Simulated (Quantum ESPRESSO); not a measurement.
**Energy-loss spectra of CsI at finite momentum**

What would EELS show for CsI at finite q?

Calculated with Quantum ESPRESSO 7.5; DFT, PBE, plane waves with norm-conserving potentials (PseudoDojo), scalar-relativistic, Liouville-Lanczos linear response at finite momentum transfer.

Report form: the programs' logs are mostly left out.

## Step 1: Starting point

It takes space group Pm-3m (No. 221, cubic). Conventional cell: a = 4.567 Å, b = 4.567 Å, c = 4.567 Å, α = 90.00°, β = 90.00°, γ = 90.00°. Cs has 8 I at 3.95 Å nearest. Nearest to I lie 8 Cs at 3.95 Å. Farther neighbours and most contacts between anions are not listed.

## Step 2: Ground state

First the ground state: is it a metal or has it a gap?

This step: DFT, PBE, plane waves with norm-conserving potentials (PseudoDojo), scalar-relativistic, ground state (Quantum ESPRESSO 7.5).

Input file scf.in:

```
&control
  calculation = 'scf'
  prefix = 'x'
  outdir = './tmp'
  pseudo_dir = './'
  verbosity = 'high'
/
&system
  ibrav = 0
  nat = 2
  ntyp = 2
  ecutwfc = 70
  occupations = 'smearing'
  smearing = 'fd'
  degauss = 0.003675
  nbnd = 12
/
&electrons
  conv_thr = 1e-09
  electron_maxstep = 100
/
ATOMIC_SPECIES
  Cs 1.0 Cs.upf
  I 1.0 I.upf
CELL_PARAMETERS angstrom
  4.566700000000 0.000000000000 0.000000000000
  0.000000000000 4.566700000000 0.000000000000
  0.000000000000 0.000000000000 4.566700000000
ATOMIC_POSITIONS crystal
  Cs 0.000000000000 0.000000000000 0.000000000000
  I 0.500000000000 0.500000000000 0.500000000000
K_POINTS automatic
  5 5 5 0 0 0
```

The run is started by

```console
$ mpirun -n 4 pw.x -nk 4 -in scf.in
```

It took 3.7 s on 4 MPI ranks of Arm Neoverse V2, shared host; peak memory 0.08 GiB; 15 s of CPU time.

This step gave:

```
total energy           : -72.85 Ry
gap on the k-mesh      : 3.929 eV
direct gap on the mesh : 3.970 eV
```

There is a gap, 3.93 eV on this mesh (points off the mesh can give less).

## Step 3: Ground state with the final occupations

The ground state once more, with the occupations that the first run showed to fit.

Edit scf.in of step 2 so:

```diff
@@ -12,6 +12,3 @@
   ecutwfc = 70
-  occupations = 'smearing'
-  smearing = 'fd'
-  degauss = 0.003675
-  nbnd = 12
+  occupations = 'fixed'
 /
```

The run is started by

```console
$ mpirun -n 4 pw.x -nk 4 -in scf.in
```

The job ended after 3.9 s (4 MPI ranks; peak memory 0.09 GiB; 15 s of CPU time).

## Step 4: Loss function, TDDFT

The inverse dielectric function at finite momentum is what electrons and inelastic X-rays measure.

This step: DFT, PBE, plane waves with norm-conserving potentials (PseudoDojo), scalar-relativistic, Liouville-Lanczos linear response at finite momentum transfer (Quantum ESPRESSO 7.5).

Input file eels.in:

```
&lr_input
  prefix = 'x'
  outdir = './tmp'
  restart = .false.
/
&lr_control
  calculator = 'lanczos'
  itermax = 300
  q1 = 0.21804
  q2 = 0.0
  q3 = 0.0
  approximation = 'TDDFT'
  pseudo_hermitian = .true.
/
```

Input file spectrum.in:

```
&lr_input
  prefix = 'x'
  outdir = './tmp'
  eels = .true.
  itermax0 = 300
  itermax = 20000
  extrapolation = 'osc'
  epsil = 0.02205
  units = 1
  start = 0.0
  end = 40
  increment = 0.08
/
```

The run is started by

```console
$ mpirun -n 4 turbo_eels.x -nk 4 -in eels.in
$ turbo_spectrum.x -in spectrum.in
```

Elapsed: 81 s, on 4 MPI ranks; peak memory 0.16 GiB; 5.3 min of CPU time.

Read-outs, printed or worked out from the files:

* f-sum rule violated by: 2.05 %
* centre of weight of the strongest loss peak in the window: 20.14 eV

|q| = 0.30 Å⁻¹. The momentum lies along (1.00, 0.00, 0.00); sum at mesh points, not converged in k. The loss function −Im 1/ε(q,E), q = 0.30 Å⁻¹ by energy loss; read off at these points:

```tsv
energy loss (eV)	loss function −Im 1/ε(q,E), q = 0.30 Å⁻¹
0.0	0
1.0	0.00218
2.0	0.00466
3.0	0.00794
4.0	0.0133
5.0	0.0266
6.0	0.113
7.0	0.218
8.0	0.303
9.0	0.380
10.0	0.450
11.0	0.511
12.0	0.564
13.0	0.610
14.0	0.656
15.0	0.710
16.0	0.782
17.0	0.880
18.0	1.00
19.0	1.13
20.0	1.20
20.4	1.21
21.0	1.19
22.0	1.09
23.0	0.961
24.0	0.832
25.0	0.723
26.0	0.633
27.0	0.557
28.0	0.489
29.0	0.426
30.0	0.366
31.0	0.310
32.0	0.257
33.0	0.209
34.0	0.167
35.0	0.134
36.0	0.109
37.0	0.0911
38.0	0.0788
39.0	0.0705
40.0	0.0652
```

The loss function −Im 1/ε(q,E), q = 0.30 Å⁻¹ has its highest peak at 20.4 eV.

## Step 5: Loss function, RPA

Edit eels.in of step 4 so:

```diff
@@ -11,3 +11,3 @@
   q3 = 0.0
-  approximation = 'TDDFT'
+  approximation = 'RPA_with_CLFE'
   pseudo_hermitian = .true.
```

spectrum.in is that of step 4.

Wall time 79 s (4 MPI ranks); peak memory 0.16 GiB.

Read-outs, printed or worked out from the files:

* f-sum rule violated by: 0.72 %
* centre of weight of the strongest loss peak in the window: 20.13 eV

|q| = 0.30 Å⁻¹. The momentum lies along (1.00, 0.00, 0.00); sum at mesh points, not converged in k. The loss function −Im 1/ε(q,E), q = 0.30 Å⁻¹ by energy loss; read off at these points:

```tsv
energy loss (eV)	loss function −Im 1/ε(q,E), q = 0.30 Å⁻¹
0.0	0
1.0	0.00204
2.0	0.00436
3.0	0.00740
4.0	0.0122
5.0	0.0237
6.0	0.0983
7.0	0.204
8.0	0.286
9.0	0.362
10.0	0.434
11.0	0.500
12.0	0.559
13.0	0.609
14.0	0.652
15.0	0.692
16.0	0.736
17.0	0.791
18.0	0.857
19.0	0.928
20.0	0.985
20.9	1.00
21.0	1.00
22.0	0.970
23.0	0.898
24.0	0.810
25.0	0.725
26.0	0.649
27.0	0.584
28.0	0.527
29.0	0.474
30.0	0.423
31.0	0.371
32.0	0.317
33.0	0.265
34.0	0.216
35.0	0.175
36.0	0.142
37.0	0.118
38.0	0.100
39.0	0.0882
40.0	0.0797
```

The centre of weight of the strongest loss peak stays at 20.1 eV, at about the same cost.

## Step 6: Outcome

| Quantity | Value |
| --- | --- |
| centre of weight of the strongest loss peak in the window (loss function, TDDFT, q = 0.30 per Å) | 20.1 eV |
| centre of weight of the strongest loss peak in the window (loss function, RPA, q = 0.30 per Å) | 20.1 eV |

What this shows: The centre of weight of the loss peak changes by under 1 % in “loss function, RPA”. At q = 0.30 Å⁻¹ the loss function has distinct maxima near 20.4 eV. Heights and fine structure depend on the k-mesh and the broadening typed, and on the length of the Lanczos chain. Spin-orbit coupling is left out although heavy atoms are present. The window ends at 40 eV, and stronger loss can lie above it. Excitons are missing, and the PBE gap shifts the onset of loss.

[Machine, clock, banner and «Message from routine» lines are left out of the logs.]

[Logs are printed without paths, hosts, clocks, repeated set-up lines and the standing remarks that a program may print on its own settings, such as how far it seeks lower states.]

[Hosts, paths, dates, database ids (printed as entryN), source tags and the programs' standing remarks are cut or masked in the printed files.]
